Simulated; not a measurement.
**SrAl2 with a Sr vacancy: spectral function in the small cell's zone**

Aim: the bands of SrAl2 with a Sr vacancy unfolded onto the small cell's zone, to see what the defect does to them.

Calculated with an electronic-structure code; DFT, r2SCAN, plane-wave PAW, default files, scalar-relativistic.

Most raw output is cut from this account.

## 1. The host crystal

It takes space group Fd-3m (No. 227, cubic). Conventional cell: a = 8.257 Å, b = 8.257 Å, c = 8.257 Å, α = 90.00°, β = 90.00°, γ = 90.00°. Nearest to Sr lie 12 Al at 3.42 Å and 4 Sr at 3.58 Å. Nearest to Al lie 6 Al at 2.92 Å and 6 Sr at 3.42 Å. Farther neighbours are not listed.

## 2. The host crystal

The perfect host is the reference for the supercell.

input.yaml reads:

```yaml
crystal:
  lattice:
    - [0.0, 4.1287469659, 4.1287469659]
    - [4.1287469659, 0.0, 4.1287469659]
    - [4.1287469659, 4.1287469659, 0.0]
  atoms:
    - { symbol: Sr, position: [0.75, 0.75, 0.75] }
    - { symbol: Sr, position: [0.5, 0.5, 0.5] }
    - { symbol: Al, position: [0.125, 0.125, 0.625] }
    - { symbol: Al, position: [0.125, 0.625, 0.125] }
    - { symbol: Al, position: [0.625, 0.125, 0.125] }
    - { symbol: Al, position: [0.125, 0.125, 0.125] }
kpoints:
  mp_grid: { grid: [8, 8, 8] }
  band_path:
    path:
      - [[0.0, 0.0, 0.0], [0.5, 0.0, 0.5], [0.625, 0.25, 0.625]]
      - [[0.375, 0.375, 0.75], [0.0, 0.0, 0.0], [0.5, 0.5, 0.5], [0.5, 0.25, 0.75], [0.5, 0.0, 0.5]]
    npoints: 11
scf:
  occupations: { method: fermi_dirac, width: 0.05 }
  n_extra_bands: 12
hamiltonian:
  xc: r2scan
  pseudopotentials: { kind: paw }
output:
  forces: true
  stress: true
  dos:
    projected: true
    de: 0.05
    e_range: [-30, 12]
    nscf_kmesh: { grid: [12, 12, 12] }
  fatbands: true
```

Command:

```bash
dft run input.yaml --threads 4 --pin off --max-ram 12288MiB --backend cpu --events-out ev --progress --plain --runs-dir out
```

It took 6.9 s on 4 threads of Intel Xeon 6975P-C (Granite Rapids), shared host; peak memory 0.94 GiB; 26 s of CPU time.

This step gave:

| Quantity | Value |
| --- | --- |
| free energy | -9273.6129 eV |
| energy at zero smearing | -9273.6025 eV |
| smearing term TS | 0.02087 eV |
| Fermi energy | 7.586 eV |
| symmetry operations | 48 |
| pressure | 0.1291 GPa |
| zero of energy | Fermi level |
| share of occupied states in no projected shell | 0.0238 of the occupied states in the window |
| DOS at the Fermi level | 2.700 states/eV/cell |

Electronic bands along the path, in eV, zero at the Fermi level; # counts the bands kept:

```tsv
point	#5	#6	#7	#8	#9	#10	#11	#12
Γ	-2.60	-2.02	-2.02	-2.02	-1.44	-1.44	1.53	3.59
0.55 of the way	-2.82	-2.03	-0.80	-0.19	-0.19	0.05	2.96	3.00
X	-2.69	-2.69	0.68	0.68	1.42	1.42	1.49	1.49
0.45 of the way	-2.62	-2.22	0.27	0.63	0.67	1.47	1.93	2.33
U	-2.38	-1.22	-0.40	-0.21	0.61	1.32	2.45	2.63
jump to K	-2.38	-1.22	-0.40	-0.21	0.61	1.32	2.45	2.63
0.55 of the way	-2.20	-1.70	-1.28	-1.06	-0.28	0.42	2.48	2.60
Γ	-2.60	-2.02	-2.02	-2.02	-1.44	-1.44	1.53	3.59
0.55 of the way	-2.90	-1.61	-1.61	-0.26	-0.26	0.05	2.11	2.99
L	-3.02	-1.37	-1.37	0.77	0.77	1.05	2.23	2.27
0.55 of the way	-1.80	-1.52	-0.87	-0.21	0.55	1.85	1.94	2.16
W	-1.14	-1.14	-1.03	-1.03	1.20	1.20	2.63	2.63
0.55 of the way	-2.18	-2.18	0.08	0.08	1.13	1.13	2.42	2.42
X	-2.69	-2.69	0.68	0.68	1.42	1.42	1.49	1.49
```

Of the projections kept (Sr s, Al s, Al p, not projected), the largest for each band there; the rest of the weight can lie on other orbitals:

```tsv
point	#5	#6	#7	#8	#9	#10	#11	#12
Γ	Al s 0.91	Al p 0.95	Al p 0.95	Al p 0.95	Al p 0.90	Al p 0.90	Sr s 0.54	not projected 0.98
X	Al p 0.78	Al p 0.78	Al p 0.80	Al p 0.80	Al p 0.85	Al p 0.85	not projected 0.42	not projected 0.42
U	Al p 0.81	Al p 0.82	Al p 0.90	Al p 0.71	Al p 0.77	Al s 0.39	not projected 0.95	not projected 0.87
K	Al p 0.81	Al p 0.82	Al p 0.90	Al p 0.71	Al p 0.77	Al s 0.39	not projected 0.95	not projected 0.87
Γ	Al s 0.91	Al p 0.95	Al p 0.95	Al p 0.95	Al p 0.90	Al p 0.90	Sr s 0.54	not projected 0.98
L	Al p 0.88	Al p 0.94	Al p 0.94	Al p 0.73	Al p 0.73	Sr s 0.64	Al p 0.52	Al p 0.44
```

Recipe: projected DOS times atomic cross section and asymmetry factor (linear light, 0° from the polarisation), occupied states only, Fermi edge at 77 K, a Lorentzian width of 0.1 eV growing by 0 eV per eV of binding energy, and a resolution of 0.6 eV. Curves are cut 10 eV under the photon energy, above any shell that the free atom's threshold puts out of reach, or at the lower edge of the window: 11.2 eV at 21.2 eV, 19.8 eV at 60 eV, 19.8 eV at 1486.7 eV, 19.8 eV at 5414.7 eV and 19.8 eV at 5950 eV. Matrix elements of the solid and inelastic losses aren't modelled, nor non-dipole terms, which matter above 3 keV.

Share of each shell in the spectrum's area (%), by photon energy:

```tsv
shell	21.2 eV	60 eV	1486.7 eV	5414.7 eV	5950 eV
Sr 5s	1.3	0.8	0.7	1.4	1.5
Sr 4p	0.0	43.2	89.9	90.3	90.1
Al 3s	35.9	22.7	7.5	7.8	7.9
Al 3p	9.4	32.8	1.3	0.3	0.3
Sr 4d*	52.4	0.5	0.6	0.1	0.1
```

At the Fermi level the DOS is 2.70 states/eV a cell.

## 3. Relaxing the atoms

System of this step: Sr7Al16. The cell holds 23 atoms: 7 Sr and 16 Al. Its edges and angles: a = 8.257 Å, b = 8.257 Å, c = 8.257 Å, α = 90.0°, β = 90.0°, γ = 90.0°. It derives from SrAl2. How the cell was made: vacancy; removed: Sr. Nearest the centre at fractional (0.500, 0.000, 0.000): Al8 at 3.42 Å, Al12 at 3.42 Å, Al11 at 3.42 Å, Al15 at 3.42 Å, Al14 at 3.42 Å, Al9 at 3.42 Å, Al18 at 3.42 Å, Al17 at 3.42 Å.

Atoms near a foreign or missing neighbour move off the ideal sites, so they are relaxed first.

input.yaml reads:

```yaml
crystal:
  lattice:
    - [8.2574939318, 0.0, 0.0]
    - [0.0, 8.2574939318, 0.0]
    - [0.0, 0.0, 8.2574939318]
  atoms:
    - { symbol: Sr, position: [0.75, 0.75, 0.75] }
    - { symbol: Sr, position: [0.25, 0.25, 0.75] }
    - { symbol: Sr, position: [0.25, 0.75, 0.25] }
    - { symbol: Sr, position: [0.75, 0.25, 0.25] }
    - { symbol: Sr, position: [0.5, 0.5, 0.5] }
    - { symbol: Sr, position: [0.0, 0.0, 0.5] }
    - { symbol: Sr, position: [0.0, 0.5, 0.0] }
    - { symbol: Al, position: [0.375, 0.375, 0.125] }
    - { symbol: Al, position: [0.875, 0.875, 0.125] }
    - { symbol: Al, position: [0.875, 0.375, 0.625] }
    - { symbol: Al, position: [0.375, 0.875, 0.625] }
    - { symbol: Al, position: [0.375, 0.125, 0.375] }
    - { symbol: Al, position: [0.875, 0.625, 0.375] }
    - { symbol: Al, position: [0.875, 0.125, 0.875] }
    - { symbol: Al, position: [0.375, 0.625, 0.875] }
    - { symbol: Al, position: [0.125, 0.375, 0.375] }
    - { symbol: Al, position: [0.625, 0.875, 0.375] }
    - { symbol: Al, position: [0.625, 0.375, 0.875] }
    - { symbol: Al, position: [0.125, 0.875, 0.875] }
    - { symbol: Al, position: [0.125, 0.125, 0.125] }
    - { symbol: Al, position: [0.625, 0.625, 0.125] }
    - { symbol: Al, position: [0.625, 0.125, 0.625] }
    - { symbol: Al, position: [0.125, 0.625, 0.625] }
kpoints:
  mp_grid: { grid: [4, 4, 4] }
scf:
  occupations: { method: fermi_dirac, width: 0.05 }
  n_extra_bands: 24
hamiltonian:
  xc: r2scan
  pseudopotentials: { kind: paw }
output:
  forces: true
relax:
  f_tol: 0.04
  max_steps: 40
```

Run time: 27 s. Hardware: 4 threads; peak memory 2.3 GiB.

Relaxation path:

```tsv
step	energy less that of the first step (eV)	largest force component (eV/Å)
1	0.0000	0.3611
2	-0.2303	0.0748
3	-0.2567	0.0266
```

The run keeps the 24 symmetry operations that it works with, so distortions that break them were not tested.

The atoms that moved most (Å):

```tsv
atom	dx	dy	dz	length
Sr4	-0.125	-0.125	-0.125	0.217
Sr2	0.125	-0.125	0.125	0.217
Sr3	0.125	0.125	-0.125	0.217
Sr1	-0.125	0.125	0.125	0.217
Al21	0.015	-0.026	0.015	0.034
Al22	0.015	0.015	-0.026	0.034
Al20	-0.026	0.015	0.015	0.034
Al15	-0.015	-0.026	-0.015	0.034
```

The relaxed structure:

```cif
data_structure
_symmetry_space_group_name_H-M 'P 1'
_symmetry_Int_Tables_number 1
_cell_length_a 8.2575
_cell_length_b 8.2575
_cell_length_c 8.2575
_cell_angle_alpha 90.000
_cell_angle_beta 90.000
_cell_angle_gamma 90.000
_cell_volume 563.05
loop_
_atom_site_label
_atom_site_type_symbol
_atom_site_fract_x
_atom_site_fract_y
_atom_site_fract_z
_atom_site_occupancy
Sr1 Sr 0.73485 0.76515 0.76515 1
Sr2 Sr 0.26515 0.23485 0.76515 1
Sr3 Sr 0.26515 0.76515 0.23485 1
Sr4 Sr 0.73485 0.23485 0.23485 1
Sr5 Sr 0.50000 0.50000 0.50000 1
Sr6 Sr 0.00000 0.00000 0.50000 1
Sr7 Sr 0.00000 0.50000 0.00000 1
Al8 Al 0.37313 0.37811 0.12687 1
Al9 Al 0.87811 0.87313 0.12687 1
Al10 Al 0.87562 0.37562 0.62438 1
Al11 Al 0.37313 0.87313 0.62189 1
Al12 Al 0.37313 0.12687 0.37811 1
Al13 Al 0.87562 0.62438 0.37562 1
Al14 Al 0.87811 0.12687 0.87313 1
Al15 Al 0.37313 0.62189 0.87313 1
Al16 Al 0.12438 0.37562 0.37562 1
Al17 Al 0.62687 0.87313 0.37811 1
Al18 Al 0.62687 0.37811 0.87313 1
Al19 Al 0.12189 0.87313 0.87313 1
Al20 Al 0.12189 0.12687 0.12687 1
Al21 Al 0.62687 0.62189 0.12687 1
Al22 Al 0.62687 0.12687 0.62189 1
Al23 Al 0.12438 0.62438 0.62438 1
```

Numbers from this step:

```yaml
free_energy: -33537.2940 eV
energy_at_zero_smearing: -33537.2321 eV
smearing_term_ts: 0.1239 eV
fermi_energy: 6.835 eV
symmetry_operations: 24
```

The relaxation ends 11 meV an atom lower, with a largest force component of 0.027 eV/Å.

(Part 1 of 2 ends here.)

[Logs are printed without paths, hosts, clocks, repeated set-up lines and the standing remarks that a program may print on its own settings, such as how far it seeks lower states.]

[Hosts, paths, dates, database ids (printed as entryN), source tags and the programs' standing remarks are cut or masked in the printed files.]

[Maps of the electrostatic potential energy from the program leave out the sawtooth potential of an applied field or a dipole correction, so their vacuum need not be flat; work functions include it.]
